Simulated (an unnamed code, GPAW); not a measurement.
# WSeS (model structure) sheet: optical absorption, part 2 of 2

Aim: how much light one layer of WSeS (model structure) absorbs, and at which energies. The cell was made here by substitution or stacking, whether or not such a phase is known. The cell is first relaxed with the unnamed code.

GPAW 26.7.0; DFT, PBE, plane-wave PAW (GPAW data sets), scalar-relativistic, RPA, optical limit.

So far: Starting point; Relaxation.

## 3. Ground state

The self-consistent density comes first; it also tells whether there is a gap, which decides the occupations and the need for a Drude term.

This step: DFT, PBE, plane-wave PAW (GPAW data sets), scalar-relativistic, ground state (GPAW 26.7.0).

The cell differs from the one that the last finished run ended in (c 30.264 → 19.119 Å).

File gs.py:

```python
from ase import Atoms
from ase.dft.bandgap import bandgap
from gpaw import GPAW, PW, FermiDirac

atoms = Atoms(['W', 'Se', 'S'],
              cell=[[3.251777598897, 0.000000000029, 0.000000000000],
                    [-1.625888799474, 2.816122008088, 0.000000000000],
                    [0.000000000000, 0.000000000000, 19.118923620000]],
              scaled_positions=[[0.666666666667, 0.333333333333, 0.495409748200],
                                [1.000000000000, 1.000000000000, 0.585013557900],
                                [1.000000000000, 1.000000000000, 0.414986442100]],
              pbc=[True, True, False])
atoms.calc = GPAW(mode=PW(500), xc='PBE', kpts={'size': (8, 8, 1), 'gamma': True},
                  occupations=FermiDirac(0.05), maxiter=150, txt='gs.txt')
print('energy (eV)', atoms.get_potential_energy())
print('Fermi level (eV)', atoms.calc.get_fermi_level())
print('valence electrons', atoms.calc.get_number_of_electrons())
print('gap (eV)', bandgap(atoms.calc, output=None)[0])
print('direct gap (eV)', bandgap(atoms.calc, direct=True, output=None)[0])
atoms.calc.write('gs.gpw')
```

On the command line:

```bash
> OMP_NUM_THREADS=1 python gs.py
```

Numbers of over 12 decimals in the logs are rounded to 6 here.

The log of the run:

```text
__  _  _
 | _ |_)|_||  |
 |__||  | ||/\| - 26.7.0

Versions:
  Python: 3.12.14
  ASE:    3.29.0
  Numpy:  2.5.5
  Scipy:  1.18.1
  Libxc:  7.0.0

Input parameters:
  mode=PW(ecut=500.0),
  kpts=MonkhorstPack(size=(8, 8, 1), gamma=True),
  maxiter=150,
  occupations=Occupations(name='fermi-dirac', width=0.05, fixmagmom=False),
  xc=XC(name='PBE')

Diagonalizing LCAO Hamiltonian
Converting LCAO to pw mode

         Se

       W
         S

Atoms  # Å, Bohr magnetons
|   | symbol |        x |        y |         z |    initial magnetic moments |
| 0 |      W | 1.625889 | 0.938707 |  9.471701 | ( 0.0000,  0.0000,  0.0000) |
| 1 |     Se | 1.625889 | 2.816122 | 11.184830 | ( 0.0000,  0.0000,  0.0000) |
| 2 |      S | 1.625889 | 2.816122 |  7.934094 | ( 0.0000,  0.0000,  0.0000) |

Unit cell  # Å
| periodic |         x |        y |         z |   lengths |     angles |
|      yes |  3.251778 | 0.000000 |  0.000000 |  3.251778 |  90.000000 |
|      yes | -1.625889 | 2.816122 |  0.000000 |  3.251778 |  90.000000 |
|       no |  0.000000 | 0.000000 | 19.118924 | 19.118924 | 120.000000 |

Number of symmetries: 6
Symmetry operations  # r_c * U_cc + t_c -> r_c
|   | kind |            matrix            |
| 0 |  σ   |  1, 1, 0,  0,-1, 0,  0, 0, 1 |
| 1 |  E   |  1, 0, 0,  0, 1, 0,  0, 0, 1 |
| 2 |  C3  |  0, 1, 0, -1,-1, 0,  0, 0, 1 |
| 3 |  σ   |  0,-1, 0, -1, 0, 0,  0, 0, 1 |
| 4 |  σ   | -1, 0, 0,  1, 1, 0,  0, 0, 1 |
| 5 |  C3  | -1,-1, 0,  1, 0, 0,  0, 0, 1 |

BZ-sampling:
  Number of BZ points: 64
  Number of IBZ points: 10

  Monkhorst-Pack size: [8, 8, 1]
  Monkhorst-Pack shift: [0.0625, 0.0625, 0.0]

K-points  # in reciprocal-cell coordinates
|   |                                coordinates |     weight |
| 0 | (  0.00000000,   0.00000000,   0.00000000) | 0.01562500 |
| 1 | (  0.12500000,   0.00000000,   0.00000000) | 0.09375000 |
| 2 | (  0.25000000,  -0.12500000,   0.00000000) | 0.09375000 |
| 3 | (  0.25000000,   0.00000000,   0.00000000) | 0.09375000 |
| 4 | (  0.37500000,  -0.12500000,   0.00000000) | 0.18750000 |
| 5 | (  0.37500000,   0.00000000,   0.00000000) | 0.09375000 |
| 6 | (  0.37500000,   0.37500000,   0.00000000) | 0.09375000 |
| 7 | (  0.50000000,   0.25000000,   0.00000000) | 0.09375000 |
| 8 | (  0.50000000,   0.37500000,   0.00000000) | 0.18750000 |
| 9 | (  0.50000000,   0.50000000,   0.00000000) | 0.04687500 |

Plane wave coefficients: 4474
Cutoff: 500.0 eV

Spin-components: 1 (collinear spins)
Bands:           20
Projectors:      16
Spin-degeneracy: 2
Datatype:        complex128

Parallelization:
  kpt:    1
  domain: 1
  band:   1

Density:
  Valence electrons: 26.0
  Components: 1
  Grid points: [ 18  18 100]
  Charge: 0.0  # |e|

Potential:
  Grid points: [ 18  18 100]

species:
  W:
    name:    Tungsten
    id:
    Z:       74.0
    valence: 14
    core:    60
    charge:  0.0  # [|e|]
    compensation charges:
      type: gauss
      rc: 0.40  # [Å]
      lmax: 2
    cutoffs:
      filter: 2.36  # [Å]
      core: 3.02  # [Å]
    projectors
    | kind |    occ | energy [eV] | rcut [Å] |
    |   5s |  2.000 |     -78.830 |    1.344 |
    |   6s |  2.000 |      -5.697 |    1.344 |
    |   5p |  6.000 |     -43.233 |    1.355 |
    |   6p |  0.000 |      -1.367 |    1.355 |
    |   5d |  4.000 |      -4.494 |    1.228 |
    |    d |        |      22.717 |    1.228 |

    Using partial waves for W as LCAO basis

  Se:
    name:    Selenium
    id:
    Z:       34.0
    valence: 6
    core:    28
    charge:  0.0  # [|e|]
    compensation charges:
      type: gauss
      rc: 0.27  # [Å]
      lmax: 2
    cutoffs:
      filter: 1.77  # [Å]
      core: 2.67  # [Å]
    projectors
    | kind |    occ | energy [eV] | rcut [Å] |
    |   4s |  2.000 |     -17.277 |    0.847 |
    |   4p |  4.000 |      -6.512 |    1.005 |
    |    s |        |       9.935 |    0.847 |
    |    p |        |      20.699 |    1.005 |
    |    d |        |       0.000 |    0.847 |

    Using partial waves for Se as LCAO basis

  S:
    name:    Sulfur
    id:
    Z:       16.0
    valence: 6
    core:    10
    charge:  0.0  # [|e|]
    compensation charges:
      type: gauss
      rc: 0.24  # [Å]
      lmax: 2
    cutoffs:
      filter: 1.77  # [Å]
      core: 1.66  # [Å]
    projectors
    | kind |    occ | energy [eV] | rcut [Å] |
    |   3s |  2.000 |     -17.254 |    0.974 |
    |   3p |  4.000 |      -7.008 |    0.979 |
    |    s |        |       9.957 |    0.974 |
    |    p |        |      20.203 |    0.979 |
    |    d |        |       0.000 |    0.900 |

    Using partial waves for S as LCAO basis

Reference energy: -515732.823683  # eV

eigensolver:
  PPCG
  Converge bands: occupied
  niter=2

density mixing:
  MSR1-Mixer
  Pratt-step length: 0.05
  Maximum mixing coefficient: 0.75
  Old densities: 10
  SVD Regularization: 0.005
  Good broyden scale: 1.0
  Trust region scale: 1.0
  Backstep threshold: 4.0
  History deletion threshold: 6.0
  Fourier metric: weight=20.0, sigma=0.015

occupation numbers:
  Fermi-Dirac:
    width: 0.0500  # eV

poisson solver:
  ecut: 4000.0  # eV

xc functional:
  name: PBE with 2 nearest neighbor stencil

convergence criteria:
- Maximum [total energy] change in last 3 cyles: 0.0005 eV / valence electron
- Maximum integral of absolute [dens]ity change: 0.0001 electrons / valence electron
- Maximum integral of absolute [eigenst]ate change: 4e-08 eV^2 / valence electron
maximum number of iterations: 150

SCF iterations
|iter     |      energy | eigst |  dens |
|iter:   1||  -21.509753 | +0.07 |       |
|iter:   2||  -21.460799 | -1.58 | -1.19 |
|iter:   3||  -21.437297 | -1.40 | -1.23 |
|iter:   4||  -21.298430 | -1.60 | -1.50 |
|iter:   5||  -21.234384 | -2.12 | -1.67 |
|iter:   6||  -21.221996 | -2.62 | -1.92 |
|iter:   7||  -21.219555 | -3.33 | -2.18 |
|iter:   8||  -21.219568c| -4.36 | -3.04 |
|iter:   9||  -21.219571c| -4.93 | -3.58 |
|iter:  10||  -21.219571c| -5.41 | -4.25c|
|iter:  11||  -21.219571c| -5.81 | -4.88c|
|iter:  12||  -21.219571c| -6.22 | -5.36c|
|iter:  13||  -21.219572c| -6.60 | -5.97c|
|iter:  14||  -21.219572c| -7.02 | -6.38c|
|iter:  15||  -21.219572c| -7.37 | -6.72c|
|iter:  16||  -21.219572c| -7.61c| -6.83c|

Converged in 16 steps
Energy contributions relative to reference atoms: (reference = -515732.823683)

Energy contributions:
  Kinetic:          16.060176
  Coulomb:         -18.035807
  Zero:              0.028137
  External:          0.000000
  Xc:              -19.272078
  Entropy:          -0.000000
  Spinorbit:         0.000000
  ----------------------------
  Free energy:     -21.219572
  Extrapolated:    -21.219572

dipole moment: (-8.011807, -21.239190, 0.051395)  # |e|*Ang

Fermi level: -0.083
Eigenvalues  # (at kpt = [0.000, 0.000, 0.000])
| band index |      eig [eV] | occ [0-2] |
|          0 |       -74.789 |     2.000 |
|        ... |               |           |
|          5 |       -14.205 |     2.000 |
|          6 |        -7.129 |     2.000 |
|          7 |        -3.641 |     2.000 |
|          8 |        -3.641 |     2.000 |
|          9 |        -3.164 |     2.000 |
|         10 |        -2.226 |     2.000 |
|         11 |        -2.226 |     2.000 |
|         12 |        -1.028 |     2.000 |
|         13 |         1.936 |     0.000 |
|         14 |         1.936 |     0.000 |
|         15 |         2.178 |     0.000 |
|         16 |         2.178 |     0.000 |
|         17 |         3.514 |     0.000 |
|         18 |         4.249 |     0.000 |
|         19 |         4.364 |     0.000 |

Gap: 1.992 eV
Transition (v -> c):
  (s=0, k=0, n=12, [0.00, 0.00, 0.00]) -> (s=0, k=6, n=13, [0.38, 0.38, 0.00])
Direct/indirect transitions are different
Direct gap: 2.080 eV
Transition at: (s=0, k=6, n=12, [0.38, 0.38, 0.00])
vacuum-level: 4.463  # V

--- standard output ---
energy (eV) -21.219572
Fermi level (eV) -0.083450
valence electrons 26.0
gap (eV) 1.992048
direct gap (eV) 2.080413
```

Hardware: 1 thread of Arm Neoverse V1, shared host.

This step gave:

| Quantity | Value |
| --- | --- |
| energy | -21.22 eV |
| Fermi energy | -0.08345 eV |
| gap on the k-mesh | 1.992 eV |
| direct gap on the mesh | 2.080 eV |
| electrons | 26 |

There is a gap, 1.99 eV on this mesh (points off the mesh can give less), so no carriers' term is needed.

## 4. Bands for the response

The response needs many more empty bands than the density does.

This step: DFT, PBE, plane-wave PAW (GPAW data sets), scalar-relativistic, bands at fixed density (GPAW 26.7.0).

File nscf.py:

```python
from ase.dft.bandgap import bandgap
from gpaw import GPAW, FermiDirac

calc = GPAW('gs.gpw').fixed_density(kpts={'size': (24, 24, 1), 'gamma': True}, nbands=52, convergence={'bands': 46},
                                    occupations=FermiDirac(0.001), txt='nscf.txt')
print('gap (eV)', bandgap(calc, output=None)[0])
print('direct gap (eV)', bandgap(calc, direct=True, output=None)[0])
print('top band over the Fermi level (eV)', min(calc.get_eigenvalues(kpt=k)[45] for k in range(len(calc.get_ibz_k_points()))) - calc.get_fermi_level())
calc.write('full.gpw', mode='all')
```

On the command line:

```bash
> OMP_NUM_THREADS=1 python nscf.py
```

The log of the run:

```text
Diagonalizing LCAO Hamiltonian
Converting LCAO to pw mode
convergence criteria:
- Maximum integral of absolute [eigenst]ate change: 4e-08 eV^2 / valence electron
maximum number of iterations: 150

SCF iterations
|iter     |      energy | eigst |  dens |
|iter:   1||             | +3.43 |       |
|iter:   2||             | +2.03 |       |
|iter:   3||             | +1.03 |       |
|iter:   4||             | -0.04 |       |
|iter:   5||             | -1.06 |       |
|iter:   6||             | -1.93 |       |
|iter:   7||             | -2.75 |       |
|iter:   8||             | -3.52 |       |
|iter:   9||             | -4.26 |       |
|iter:  10||             | -4.94 |       |
|iter:  11||             | -5.57 |       |
|iter:  12||             | -6.13 |       |
|iter:  13||             | -6.56 |       |
|iter:  14||             | -6.96 |       |
|iter:  15||             | -7.29 |       |
|iter:  16||             | -7.62c|       |
SCF steps: 16
  __  _  _
 | _ |_)|_||  |
 |__||  | ||/\| - 26.7.0

Versions:
  Python: 3.12.14
  ASE:    3.29.0
  Numpy:  2.5.5
  Scipy:  1.18.1
  Libxc:  7.0.0

Input parameters:
  mode=PW(ecut=500.0),
  convergence={'bands': 46},
  gpts=array([ 18,  18, 100]),
  kpts=MonkhorstPack(size=(24, 24, 1), gamma=True),
  maxiter=150,
  nbands=52,
  occupations=Occupations(name='fermi-dirac', width=0.001, fixmagmom=False),
  parallel={},
  xc=XC(name='PBE')

--- standard output ---
gap (eV) 1.696269
direct gap (eV) 1.696269
top band over the Fermi level (eV) 17.280630
```

This step gave:

| Property | Result |
| --- | --- |
| gap on the k-mesh | 1.696 eV |
| direct gap on the mesh | 1.696 eV |

## 5. Dielectric function, RPA

Transitions between filled and empty bands, summed over the zone, give the optical response, so mesh, band count and broadening shape it.

The induced potential is part of this response.

This step: DFT, PBE, plane-wave PAW (GPAW data sets), scalar-relativistic, RPA, optical limit (GPAW 26.7.0).

File df.py:

```python
from gpaw.response.df import DielectricFunction

df = DielectricFunction('full.gpw', frequencies={'type': 'nonlinear', 'domega0': 0.03, 'omega2': 8},
                        ecut=50,
                        eta=0.15,
                        nbands=46,
                        truncation='2D',
                        txt='df.txt')
for direction in ['x', 'z']:
    df.get_polarizability(xc='RPA', direction=direction, filename=f'df_{direction}.csv')
```

On the command line:

```bash
> OMP_NUM_THREADS=1 python df.py
```

The log of the run:

```text
Using integrator: PointIntegrator
NonLinearFrequencyDescriptor(from 0.000 to 97.120 eV, 538 points)
Nonperiodic BCs:  [False False  True]
Using integrator: PointIntegrator
NonLinearFrequencyDescriptor(from 0.000 to 97.120 eV, 538 points)
Nonperiodic BCs:  [False False  True]

Calculating chi0 body with:
    Ground state adapter containing:
    Number of spins: 1
    Number of kpoints: 576
    Number of irreducible kpoints: 61
    Number of completely occupied states: 13
    Number of partially occupied states: 13

    Linear response parametrization:
    q_c: [0.0, 0.0, 0.0]
    Number of frequency points: 538
    Planewave cutoff: 50.0
    Number of bands: 46
    Number of planewaves: 125
    Broadening (eta): 0.15

Integrating chi0 body.

Symmetries of q_c:
    Direct symmetries (Uq -> q): 6
    Indirect symmetries (TUq -> q): 6
In total 12 allowed symmetries.

61 groups of equivalent kpoints. 89.409722% reduction.

Integral kind: spectral function

Calculating chi0 optical extensions with:
    Ground state adapter containing:
    Number of spins: 1
    Number of kpoints: 576
    Number of irreducible kpoints: 61
    Number of completely occupied states: 13
    Number of partially occupied states: 13

    Linear response parametrization:
    Number of frequency points: 538
    Planewave cutoff: 50.0
    Number of bands: 46
    Number of planewaves: 125
    Broadening (eta): 0.15
Integrating chi0 head and wings.

Symmetries of q_c:
    Direct symmetries (Uq -> q): 6
    Indirect symmetries (TUq -> q): 6
In total 12 allowed symmetries.

61 groups of equivalent kpoints. 89.409722% reduction.

Integral kind: spectral function wings
```

Read-outs, printed or worked out from the files:

| Property | Result |
| --- | --- |
| static polarisability along x | 6.062 Å |
| strongest absorbance peak | 4.044 eV |
| peak absorbance | 16.84 % |

Values under the direct gap are tails of Lorentzian lines. Absorbance of the free sheet, E ∥ x against photon energy; read off at these points:

photon energy (eV), absorbance of the free sheet, E ∥ x (%) and a bar:
```
     0.00        0.0 
     0.50        0.0 
     1.00        0.1 
     1.50        0.7 #
     2.00        3.0 #####
     2.50        7.7 ##############
     3.00       14.5 ##########################
     3.18       16.0 #############################
     3.50       15.0 ###########################
     4.00       16.7 ##############################
     4.50       15.1 ###########################
     5.00       12.4 ######################
     5.50       13.6 ########################
     6.00       13.3 ########################
     6.50       14.4 ##########################
     7.00       13.6 ########################
     7.50        9.2 ################
     8.00        9.4 #################
     8.50        8.9 ################
     9.00        8.8 ################
     9.50        9.7 #################
    10.00       10.0 ##################
    10.50       10.5 ###################
    11.00       11.1 ####################
    11.50        9.9 ##################
    12.00        9.1 ################
    12.50        8.4 ###############
    13.00        8.4 ###############
    13.50        7.0 #############
    14.00        6.4 ###########
    14.50        6.8 ############
    15.00        5.9 ###########
    15.50        5.6 ##########
    16.00        5.3 ##########
    16.50        4.7 ########
    17.00        4.0 #######
```

Values under the direct gap are tails of Lorentzian lines. The Im polarisability per area by photon energy; read off at these points:

| photon energy (eV) | E ∥ x (Å) | E ∥ z (Å) |
| --- | --- | --- |
| 0.00 | 0 | 0 |
| 0.50 | 0.0829 | 2.2e-4 |
| 1.00 | 0.215 | 4.6e-4 |
| 1.50 | 0.692 | 7.4e-4 |
| 2.00 | 2.40 | 0.00112 |
| 2.50 | 5.29 | 0.00216 |
| 3.00 | 8.95 | 0.00550 |
| 3.14 | 9.60 | 0.00631 |
| 3.50 | 7.97 | 0.0103 |
| 4.00 | 7.97 | 0.0122 |
| 4.50 | 6.26 | 0.0136 |
| 5.00 | 4.47 | 0.0195 |
| 5.50 | 4.51 | 0.0369 |
| 6.00 | 4.02 | 0.0370 |
| 6.50 | 4.08 | 0.0396 |
| 7.00 | 3.56 | 0.0480 |
| 7.50 | 2.12 | 0.0588 |
| 8.00 | 2.05 | 0.0640 |
| 8.50 | 1.82 | 0.0741 |
| 9.00 | 1.69 | 0.0837 |
| 9.50 | 1.79 | 0.0768 |
| 10.00 | 1.75 | 0.0925 |
| 10.50 | 1.76 | 0.0704 |
| 11.00 | 1.79 | 0.0895 |
| 11.50 | 1.50 | 0.119 |
| 12.00 | 1.31 | 0.123 |
| 12.50 | 1.16 | 0.123 |
| 13.00 | 1.11 | 0.117 |
| 13.50 | 0.883 | 0.157 |
| 14.00 | 0.767 | 0.168 |
| 14.50 | 0.794 | 0.163 |
| 15.00 | 0.664 | 0.182 |
| 15.50 | 0.599 | 0.179 |
| 16.00 | 0.555 | 0.204 |
| 16.50 | 0.465 | 0.216 |
| 17.00 | 0.389 | 0.253 |

Table of Re polarisability per area by photon energy:

| photon energy (eV) | E ∥ x (Å) | E ∥ z (Å) |
| --- | --- | --- |
| 0 | 6.06 | 0.390 |
| 1 | 6.65 | 0.392 |
| 2 | 8.22 | 0.397 |
| 3 | 6.70 | 0.407 |
| 4 | 1.39 | 0.413 |
| 5 | -0.251 | 0.431 |
| 6 | -0.786 | 0.432 |
| 7 | -1.58 | 0.444 |
| 8 | -1.00 | 0.449 |
| 9 | -0.648 | 0.455 |
| 10 | -0.766 | 0.454 |
| 11 | -0.971 | 0.488 |
| 12 | -1.13 | 0.491 |
| 13 | -1.11 | 0.518 |
| 14 | -0.895 | 0.513 |
| 15 | -0.900 | 0.552 |
| 16 | -0.847 | 0.582 |
| 17 | -0.698 | 0.611 |

## 6. Summary of results

| Property | Result |
| --- | --- |
| static polarisability along x | 6.06 Å |
| strongest absorbance peak | 4.04 eV |
| peak absorbance | 16.8 % |

At this level (PBE, RPA) the WSeS sheet has a static in-plane polarisability of 6.06 Å and absorbs 4.2 % of green light at normal incidence. In the base run the highest peak of the absorbance is 16.8 % of normally incident light, at 4.04 eV (E ∥ x, up to 17 eV). On the mesh the gap is 1.70 eV and the least direct gap 1.70 eV. Excitons and phonon-assisted transitions are missing; PBE gaps are as a rule too small, which pulls the onset down and the polarisability up. Spin-orbit coupling is left out although heavy atoms are present. The sum runs over mesh points, so small or evenly spaced maxima can still be ripples of the mesh. The curves end at 17 eV, about where the summed bands run out. GPAW gives the polarisability directly, with the Coulomb interaction cut off across the sheet. In this version of GPAW the matrix elements of the optical limit are incomplete, which can lower ε − 1 by up to a tenth where first-row anions or d states rule, and shift it by more in d metals.

[Machine, clock and banner lines and Python warnings are left out of the logs.]

[Logs are printed without paths, hosts, clocks, repeated set-up lines and the standing remarks that a program may print on its own settings, such as how far it seeks lower states.]

[Hosts, paths, dates, database ids (printed as entryN), source tags and the programs' standing remarks are cut or masked in the printed files.]
